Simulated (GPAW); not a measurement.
# ZnS2 (Pa-3): changed settings of a GW run in GPAW

A base run on ZnS2 (Pa-3), then changed inputs.

Main program and level: GPAW 26.7.0; LDA and many-body steps on it, plane waves.

## 1. The structure

It takes space group Pa-3 (No. 205, cubic). The conventional cell has a = 5.945 Å, b = 5.945 Å, c = 5.945 Å, α = 90.00°, β = 90.00°, γ = 90.00°. Nearest to Zn lie 6 S at 2.52 Å. Nearest to S lie 1 S at 2.06 Å and 3 Zn at 2.52 Å. Farther neighbours and most contacts between anions are not listed.

Coordinates:

```cif
data_structure
_symmetry_space_group_name_H-M 'Pa-3'
_symmetry_Int_Tables_number 205
_cell_length_a 5.9454
_cell_length_b 5.9454
_cell_length_c 5.9454
_cell_angle_alpha 90.000
_cell_angle_beta 90.000
_cell_angle_gamma 90.000
_cell_volume 210.16
loop_
_atom_site_label
_atom_site_type_symbol
_atom_site_symmetry_multiplicity
_atom_site_Wyckoff_symbol
_atom_site_fract_x
_atom_site_fract_y
_atom_site_fract_z
_atom_site_occupancy
Zn1 Zn 4 a 0.50000 0.50000 0.00000 1
S1 S 8 c 0.10025 0.89975 0.39975 1
```

The cell and positions are those that the Materials Project relaxed with its own functionals (PBE, PBE+U or r2SCAN), kept fixed.

## 2. Base

This step: GPAW 26.7.0; G0W0 on LDA, plane waves, PAW.

G0W0 replaces the xc potential by the self-energy, built once from these orbitals. Only a window of levels is corrected, while the sums run over the empty bands that the input names.

Contents of run.py:

```python
import json
import numpy as np
from gpaw.mpi import world
from gpaw.response.g0w0 import G0W0

gw = G0W0('full.gpw',
    filename='gw',
    kpts=[0],
    bands=(46, 50),
    ecut=65,
    nbands=250,
    integrate_gamma='WS',
    ppa=True)
gw.calculate()
res = {mode: {k: v for k, v in r.items() if k != 'sigma_eskwn'}
       for mode, r in gw.all_results.items()}

if world.rank == 0:
    with open('result.json', 'w') as f:
        json.dump(res, f, default=lambda x: x.tolist())
```

Command:

```
$ mpirun -n 4 gpaw python run.py
```

Numbers of over 12 decimals in the logs are rounded to 6 here.

What it wrote:

```text
Using integrator: PointIntegrator
FrequencyGridDescriptor(from 0.000+0.000j to 0.000+27.211j eV, 2 points)
Nonperiodic BCs:  [False False False]
Using integrator: PointIntegrator
FrequencyGridDescriptor(from 0.000+0.000j to 0.000+27.211j eV, 2 points)
Nonperiodic BCs:  [False False False]
  ___  _ _ _
 |   || | | |
 | | || | | |
 |__ ||_____|
 |___|

BZ k-points: Symmetries present (total): 6

  [... matrices ...]
8 k-points: 2 x 2 x 2 Monkhorst-Pack grid + [1/4,1/4,1/4]
4 k-points in the irreducible part of the Brillouin zone
       k-points in crystal coordinates                weights
   0:     0.00000000    0.00000000    0.00000000          1/8
   1:     0.50000000    0.00000000    0.00000000          3/8
   2:     0.50000000    0.50000000    0.00000000          3/8
   3:     0.50000000    0.50000000    0.50000000          1/8

Distributing spins, k-points and bands (1 x 1 x 4) over 4 processes
Number of blocks: 1

Quasi particle states:
k-points (IBZ indices): [0]
Band range: (46, 50)
  [... matrices ...]
Computational parameters:
Plane wave cut-off: 65 eV
Number of bands: 250
Coulomb cutoff: None
Broadening: 0.1 eV

fxc modes: GW
Kernel: RPA
Using Godby-Needs plasmon-pole approximation:
  Fitting energy: i*E0, E0 = 1.000 Hartree
Summing all q:

Calculating screened Coulomb potential
No Coulomb truncation
FrequencyGridDescriptor(from 0.000+0.000j to 0.000+27.211j eV, 2 points)
Removing empty qpoint cache files...

Calculating chi0 body with:
    Ground state adapter containing:
    Number of spins: 1
    Number of kpoints: 8
    Number of irreducible kpoints: 4
    Number of completely occupied states: 48
    Number of partially occupied states: 48
    Occupied states memory: 31.402587890625 M / cpu

    Linear response parametrization:
    q_c: [0.0, 0.0, 0.0]
    Number of frequency points: 2
    Planewave cutoff: 65.0
    Number of bands: 250
    Number of planewaves: 251
    Broadening (eta): 1e-06
    comm.size: 4
    kncomm.size: 4
    blockcomm.size: 1

    Memory estimate of potentially large arrays:
        chi0_wGG: 1.922638 M / cpu
Integrating chi0 body.

Symmetries of q_c:
    Direct symmetries (Uq -> q): 6
    Indirect symmetries (TUq -> q): 0
In total 6 allowed symmetries.

  [... matrices ...]
4 groups of equivalent kpoints. 50.0% reduction.

Integral kind: response function
Integrating chi0 head and wings.

Symmetries of q_c:
    Direct symmetries (Uq -> q): 6
    Indirect symmetries (TUq -> q): 0
In total 6 allowed symmetries.

  [... matrices ...]
4 groups of equivalent kpoints. 50.0% reduction.

Integral kind: response function wings

Calculating chi0 body with:
    Ground state adapter containing:
    Number of spins: 1
    Number of kpoints: 8
    Number of irreducible kpoints: 4
    Number of completely occupied states: 48
    Number of partially occupied states: 48
    Occupied states memory: 31.402587890625 M / cpu

    Linear response parametrization:
[... the further q-points ...]

Results:
f:      Occupation numbers
eps:     KS-eigenvalues [eV]
vxc:     KS vxc [eV]
exx:     Exact exchange [eV]
sigma:   Self-energies [eV]
dsigma:  Self-energy derivatives
Z:       Renormalization factors
qp:      QP-energies [eV]

k-point 0 (0): (0.000, 0.000, 0.000)                GW
band       f     eps     vxc     exx   sigma  dsigma       Z      qp
                                                                   GW
  46   1.000   6.141 -19.078 -21.696   2.431  -0.276   0.784   5.995
  47   1.000   6.141 -19.078 -21.696   2.431  -0.276   0.784   5.995
  48   0.000   7.781 -13.874  -8.747  -3.890  -0.267   0.789   8.757
  49   0.000   8.284 -16.207 -10.854  -3.836  -0.258   0.795   9.490
```

Elapsed: 68 s, on 4 MPI ranks of Arm Neoverse V1, shared host; peak memory 2.7 GiB.

This step gave:

```
G0W0 gap on the points computed              : 2.761 eV
least direct G0W0 gap on the computed points : 2.761 eV
Z at the valence top                         : 0.7835
Z at the conduction bottom                   : 0.7895
starting gap on the mesh                     : 1.640 eV
k of the valence top                         : 0, 0, 0
k of the conduction bottom                   : 0, 0, 0
```

The gap on the mesh goes from 1.64 eV to 2.76 eV, a correction of +1.12 eV.

## 3. Fit frequency of the plasmon pole

run.py: that of step 2 with these lines changed.

```diff
@@ -12,3 +12,4 @@
     integrate_gamma='WS',
-    ppa=True)
+    ppa=True,
+    E0=10.0)
 gw.calculate()
```

Command:

```
$ mpirun -n 4 gpaw python run.py
```

What it wrote:

```text
Using integrator: PointIntegrator
FrequencyGridDescriptor(from 0.000+0.000j to 0.000+10.000j eV, 2 points)
Nonperiodic BCs:  [False False False]
Using integrator: PointIntegrator
FrequencyGridDescriptor(from 0.000+0.000j to 0.000+10.000j eV, 2 points)
Nonperiodic BCs:  [False False False]
  ___  _ _ _
 |   || | | |
 | | || | | |
 |__ ||_____|
 |___|

BZ k-points: Symmetries present (total): 6

  [... matrices ...]
8 k-points: 2 x 2 x 2 Monkhorst-Pack grid + [1/4,1/4,1/4]
4 k-points in the irreducible part of the Brillouin zone
       k-points in crystal coordinates                weights
   0:     0.00000000    0.00000000    0.00000000          1/8
   1:     0.50000000    0.00000000    0.00000000          3/8
   2:     0.50000000    0.50000000    0.00000000          3/8
   3:     0.50000000    0.50000000    0.50000000          1/8

Distributing spins, k-points and bands (1 x 1 x 4) over 4 processes
Number of blocks: 1

Quasi particle states:
k-points (IBZ indices): [0]
Band range: (46, 50)
  [... matrices ...]
Computational parameters:
Plane wave cut-off: 65 eV
Number of bands: 250
Coulomb cutoff: None
Broadening: 0.1 eV

fxc modes: GW
Kernel: RPA
Using Godby-Needs plasmon-pole approximation:
  Fitting energy: i*E0, E0 = 0.367 Hartree
Summing all q:

Calculating screened Coulomb potential
No Coulomb truncation
FrequencyGridDescriptor(from 0.000+0.000j to 0.000+10.000j eV, 2 points)
Removing empty qpoint cache files...

Calculating chi0 body with:
    Ground state adapter containing:
    Number of spins: 1
    Number of kpoints: 8
    Number of irreducible kpoints: 4
    Number of completely occupied states: 48
    Number of partially occupied states: 48
    Occupied states memory: 31.402587890625 M / cpu

    Linear response parametrization:
    q_c: [0.0, 0.0, 0.0]
    Number of frequency points: 2
    Planewave cutoff: 65.0
    Number of bands: 250
    Number of planewaves: 251
    Broadening (eta): 1e-06
    comm.size: 4
    kncomm.size: 4
    blockcomm.size: 1

    Memory estimate of potentially large arrays:
        chi0_wGG: 1.922638 M / cpu
Integrating chi0 body.

Symmetries of q_c:
    Direct symmetries (Uq -> q): 6
    Indirect symmetries (TUq -> q): 0
In total 6 allowed symmetries.

  [... matrices ...]
4 groups of equivalent kpoints. 50.0% reduction.

Integral kind: response function
Integrating chi0 head and wings.

Symmetries of q_c:
    Direct symmetries (Uq -> q): 6
    Indirect symmetries (TUq -> q): 0
In total 6 allowed symmetries.

  [... matrices ...]
4 groups of equivalent kpoints. 50.0% reduction.

Integral kind: response function wings

Calculating chi0 body with:
    Ground state adapter containing:
    Number of spins: 1
    Number of kpoints: 8
    Number of irreducible kpoints: 4
    Number of completely occupied states: 48
    Number of partially occupied states: 48
    Occupied states memory: 31.402587890625 M / cpu

    Linear response parametrization:
[... the further q-points ...]

Results:
f:      Occupation numbers
eps:     KS-eigenvalues [eV]
vxc:     KS vxc [eV]
exx:     Exact exchange [eV]
sigma:   Self-energies [eV]
dsigma:  Self-energy derivatives
Z:       Renormalization factors
qp:      QP-energies [eV]

k-point 0 (0): (0.000, 0.000, 0.000)                GW
band       f     eps     vxc     exx   sigma  dsigma       Z      qp
                                                                   GW
  46   1.000   6.141 -19.078 -21.696   2.482  -0.306   0.766   6.037
  47   1.000   6.141 -19.078 -21.696   2.482  -0.306   0.766   6.037
  48   0.000   7.781 -13.874  -8.747  -3.786  -0.295   0.772   8.816
  49   0.000   8.284 -16.207 -10.854  -3.746  -0.283   0.779   9.536
```

Run time: 66 s. Hardware: 4 MPI ranks; peak memory 2.5 GiB; 4.4 min of CPU time.

Numbers from this step:

| Item | Value |
| --- | --- |
| G0W0 gap on the points computed | 2.778 eV |
| least direct G0W0 gap on the computed points | 2.778 eV |
| Z at the valence top | 0.7655 |
| Z at the conduction bottom | 0.7719 |
| starting gap on the mesh | 1.640 eV |
| k of the valence top | 0, 0, 0 |
| k of the conduction bottom | 0, 0, 0 |

Against G0W0 in GPAW (2×2×2 mesh, 250 bands, screening to 65 eV, Godby-Needs plasmon pole), the gap moves by +0.017 eV.

## 4. Treatment of q = 0

run.py: that of step 3 with these lines changed.

```diff
@@ -11,5 +11,4 @@
     nbands=250,
-    integrate_gamma='WS',
-    ppa=True,
-    E0=10.0)
+    integrate_gamma='reciprocal',
+    ppa=True)
 gw.calculate()
```

Command:

```
$ mpirun -n 4 gpaw python run.py
```

What it wrote:

```text
Using integrator: PointIntegrator
FrequencyGridDescriptor(from 0.000+0.000j to 0.000+27.211j eV, 2 points)
Nonperiodic BCs:  [False False False]
Using integrator: PointIntegrator
FrequencyGridDescriptor(from 0.000+0.000j to 0.000+27.211j eV, 2 points)
Nonperiodic BCs:  [False False False]
  ___  _ _ _
 |   || | | |
 | | || | | |
 |__ ||_____|
 |___|

BZ k-points: Symmetries present (total): 6

  [... matrices ...]
8 k-points: 2 x 2 x 2 Monkhorst-Pack grid + [1/4,1/4,1/4]
4 k-points in the irreducible part of the Brillouin zone
[...]
Results:
f:      Occupation numbers
eps:     KS-eigenvalues [eV]
vxc:     KS vxc [eV]
exx:     Exact exchange [eV]
sigma:   Self-energies [eV]
dsigma:  Self-energy derivatives
Z:       Renormalization factors
qp:      QP-energies [eV]

k-point 0 (0): (0.000, 0.000, 0.000)                GW
band       f     eps     vxc     exx   sigma  dsigma       Z      qp
                                                                   GW
  46   1.000   6.141 -19.078 -21.696   2.349  -0.270   0.788   5.929
  47   1.000   6.141 -19.078 -21.696   2.349  -0.270   0.788   5.929
  48   0.000   7.781 -13.874  -8.747  -3.783  -0.259   0.794   8.847
  49   0.000   8.284 -16.207 -10.854  -3.746  -0.251   0.799   9.568
```

Wall time 66 s (4 MPI ranks); peak memory 2.4 GiB; 4.4 min of CPU time.

This step gave:

```yaml
g0w0_gap_on_the_points_computed: 2.918 eV
least_direct_g0w0_gap_on_the_computed_points: 2.918 eV
starting_gap_on_the_mesh: 1.640 eV
k_of_the_valence_top: 0, 0, 0
k_of_the_conduction_bottom: 0, 0, 0
```

Against G0W0 in GPAW (2×2×2 mesh, 250 bands, screening to 65 eV, Godby-Needs plasmon pole), the gap moves by +0.157 eV.

## 5. Fewer bands

run.py: that of step 4 with these lines changed.

```diff
@@ -10,4 +10,4 @@
     ecut=65,
-    nbands=250,
-    integrate_gamma='reciprocal',
+    nbands=68,
+    integrate_gamma='WS',
     ppa=True)
```

Command:

```
$ mpirun -n 4 gpaw python run.py
```

What it wrote:

```text
Using integrator: PointIntegrator
FrequencyGridDescriptor(from 0.000+0.000j to 0.000+27.211j eV, 2 points)
Nonperiodic BCs:  [False False False]
Using integrator: PointIntegrator
FrequencyGridDescriptor(from 0.000+0.000j to 0.000+27.211j eV, 2 points)
Nonperiodic BCs:  [False False False]
  ___  _ _ _
 |   || | | |
 | | || | | |
 |__ ||_____|
 |___|

BZ k-points: Symmetries present (total): 6

  [... matrices ...]
8 k-points: 2 x 2 x 2 Monkhorst-Pack grid + [1/4,1/4,1/4]
4 k-points in the irreducible part of the Brillouin zone
       k-points in crystal coordinates                weights
   0:     0.00000000    0.00000000    0.00000000          1/8
   1:     0.50000000    0.00000000    0.00000000          3/8
   2:     0.50000000    0.50000000    0.00000000          3/8
   3:     0.50000000    0.50000000    0.50000000          1/8

Distributing spins, k-points and bands (1 x 1 x 4) over 4 processes
Number of blocks: 1

Quasi particle states:
k-points (IBZ indices): [0]
Band range: (46, 50)
  [... matrices ...]
Computational parameters:
Plane wave cut-off: 65 eV
Number of bands: 68
Coulomb cutoff: None
Broadening: 0.1 eV

fxc modes: GW
Kernel: RPA
Using Godby-Needs plasmon-pole approximation:
  Fitting energy: i*E0, E0 = 1.000 Hartree
Summing all q:

Calculating screened Coulomb potential
No Coulomb truncation
FrequencyGridDescriptor(from 0.000+0.000j to 0.000+27.211j eV, 2 points)
Removing empty qpoint cache files...

Calculating chi0 body with:
    Ground state adapter containing:
    Number of spins: 1
    Number of kpoints: 8
    Number of irreducible kpoints: 4
    Number of completely occupied states: 48
    Number of partially occupied states: 48
    Occupied states memory: 31.402587890625 M / cpu

    Linear response parametrization:
    q_c: [0.0, 0.0, 0.0]
    Number of frequency points: 2
    Planewave cutoff: 65.0
    Number of bands: 68
    Number of planewaves: 251
    Broadening (eta): 1e-06
    comm.size: 4
    kncomm.size: 4
    blockcomm.size: 1

    Memory estimate of potentially large arrays:
        chi0_wGG: 1.922638 M / cpu
Integrating chi0 body.

Symmetries of q_c:
    Direct symmetries (Uq -> q): 6
    Indirect symmetries (TUq -> q): 0
In total 6 allowed symmetries.

  [... matrices ...]
4 groups of equivalent kpoints. 50.0% reduction.

Integral kind: response function
Integrating chi0 head and wings.

Symmetries of q_c:
    Direct symmetries (Uq -> q): 6
    Indirect symmetries (TUq -> q): 0
In total 6 allowed symmetries.

  [... matrices ...]
4 groups of equivalent kpoints. 50.0% reduction.

Integral kind: response function wings

Calculating chi0 body with:
    Ground state adapter containing:
    Number of spins: 1
    Number of kpoints: 8
    Number of irreducible kpoints: 4
    Number of completely occupied states: 48
    Number of partially occupied states: 48
    Occupied states memory: 31.402587890625 M / cpu

    Linear response parametrization:
[... the further q-points ...]

Results:
f:      Occupation numbers
eps:     KS-eigenvalues [eV]
vxc:     KS vxc [eV]
exx:     Exact exchange [eV]
sigma:   Self-energies [eV]
dsigma:  Self-energy derivatives
Z:       Renormalization factors
qp:      QP-energies [eV]

k-point 0 (0): (0.000, 0.000, 0.000)                GW
band       f     eps     vxc     exx   sigma  dsigma       Z      qp
                                                                   GW
  46   1.000   6.141 -19.078 -21.696   3.415  -0.259   0.794   6.774
  47   1.000   6.141 -19.078 -21.696   3.415  -0.259   0.794   6.775
  48   0.000   7.781 -13.874  -8.747  -2.314  -0.255   0.797  10.023
  49   0.000   8.284 -16.207 -10.854  -2.094  -0.227   0.815  10.939
```

The job ended after 15 s (4 MPI ranks; peak memory 1.9 GiB; 58 s of CPU time).

This step gave:

- G0W0 gap on the points computed: 3.248 eV
- least direct G0W0 gap on the computed points: 3.248 eV
- Z at the valence top: 0.7944
- Z at the conduction bottom: 0.7971
- starting gap on the mesh: 1.640 eV
- k of the valence top: 0, 0, 0
- k of the conduction bottom: 0, 0, 0

## 6. Low response cutoff

run.py: that of step 5 with these lines changed.

```diff
@@ -9,4 +9,4 @@
     bands=(46, 50),
-    ecut=65,
-    nbands=68,
+    ecut=10,
+    nbands=250,
     integrate_gamma='WS',
```

Command:

```
$ mpirun -n 4 gpaw python run.py
```

What it wrote:

```text
Using integrator: PointIntegrator
FrequencyGridDescriptor(from 0.000+0.000j to 0.000+27.211j eV, 2 points)
Nonperiodic BCs:  [False False False]
Using integrator: PointIntegrator
FrequencyGridDescriptor(from 0.000+0.000j to 0.000+27.211j eV, 2 points)
Nonperiodic BCs:  [False False False]
  ___  _ _ _
 |   || | | |
 | | || | | |
 |__ ||_____|
 |___|

BZ k-points: Symmetries present (total): 6

  [... matrices ...]
8 k-points: 2 x 2 x 2 Monkhorst-Pack grid + [1/4,1/4,1/4]
4 k-points in the irreducible part of the Brillouin zone
       k-points in crystal coordinates                weights
   0:     0.00000000    0.00000000    0.00000000          1/8
   1:     0.50000000    0.00000000    0.00000000          3/8
   2:     0.50000000    0.50000000    0.00000000          3/8
   3:     0.50000000    0.50000000    0.50000000          1/8

Distributing spins, k-points and bands (1 x 1 x 4) over 4 processes
Number of blocks: 1

Quasi particle states:
k-points (IBZ indices): [0]
Band range: (46, 50)
  [... matrices ...]
Computational parameters:
Plane wave cut-off: 10 eV
Number of bands: 250
Coulomb cutoff: None
Broadening: 0.1 eV

fxc modes: GW
Kernel: RPA
Using Godby-Needs plasmon-pole approximation:
  Fitting energy: i*E0, E0 = 1.000 Hartree
Summing all q:

Calculating screened Coulomb potential
No Coulomb truncation
FrequencyGridDescriptor(from 0.000+0.000j to 0.000+27.211j eV, 2 points)
Removing empty qpoint cache files...

Calculating chi0 body with:
    Ground state adapter containing:
    Number of spins: 1
    Number of kpoints: 8
    Number of irreducible kpoints: 4
    Number of completely occupied states: 48
    Number of partially occupied states: 48
    Occupied states memory: 31.402587890625 M / cpu

    Linear response parametrization:
    q_c: [0.0, 0.0, 0.0]
    Number of frequency points: 2
    Planewave cutoff: 10.0
    Number of bands: 250
    Number of planewaves: 19
    Broadening (eta): 1e-06
    comm.size: 4
    kncomm.size: 4
    blockcomm.size: 1

    Memory estimate of potentially large arrays:
        chi0_wGG: 0.011017 M / cpu
Integrating chi0 body.

Symmetries of q_c:
    Direct symmetries (Uq -> q): 6
    Indirect symmetries (TUq -> q): 0
In total 6 allowed symmetries.

  [... matrices ...]
4 groups of equivalent kpoints. 50.0% reduction.

Integral kind: response function
Integrating chi0 head and wings.

Symmetries of q_c:
    Direct symmetries (Uq -> q): 6
    Indirect symmetries (TUq -> q): 0
In total 6 allowed symmetries.

  [... matrices ...]
4 groups of equivalent kpoints. 50.0% reduction.

Integral kind: response function wings

Calculating chi0 body with:
    Ground state adapter containing:
    Number of spins: 1
    Number of kpoints: 8
    Number of irreducible kpoints: 4
    Number of completely occupied states: 48
    Number of partially occupied states: 48
    Occupied states memory: 31.402587890625 M / cpu

    Linear response parametrization:
[... the further q-points ...]

Results:
f:      Occupation numbers
eps:     KS-eigenvalues [eV]
vxc:     KS vxc [eV]
exx:     Exact exchange [eV]
sigma:   Self-energies [eV]
dsigma:  Self-energy derivatives
Z:       Renormalization factors
qp:      QP-energies [eV]

k-point 0 (0): (0.000, 0.000, 0.000)                GW
band       f     eps     vxc     exx   sigma  dsigma       Z      qp
                                                                   GW
  46   1.000   6.141 -19.078 -21.696   2.540  -0.206   0.829   6.077
  47   1.000   6.141 -19.078 -21.696   2.540  -0.206   0.829   6.077
  48   0.000   7.781 -13.874  -8.747  -3.339  -0.211   0.826   9.257
  49   0.000   8.284 -16.207 -10.854  -3.178  -0.204   0.831  10.091
```

Run time: 57 s. Hardware: 4 MPI ranks; peak memory 2.2 GiB.

This step gave:

| Item | Value |
| --- | --- |
| G0W0 gap on the points computed | 3.180 eV |
| least direct G0W0 gap on the computed points | 3.180 eV |
| Z at the valence top | 0.8293 |
| Z at the conduction bottom | 0.8259 |
| starting gap on the mesh | 1.640 eV |
| k of the valence top | 0, 0, 0 |
| k of the conduction bottom | 0, 0, 0 |

(Part 1 of 2 ends here.)

[Paths, hosts, dates, memory and timing lines, banners, echoed tables and standing remarks are left out of the program output.]

[Logs are printed without paths, hosts, clocks, repeated set-up lines and the standing remarks that a program may print on its own settings, such as how far it seeks lower states.]

[Runs of the session that timed out or met a known fault of the program may be left out.]

[Hosts, paths, dates, database ids (printed as entryN), source tags and the programs' standing remarks are cut or masked in the printed files.]
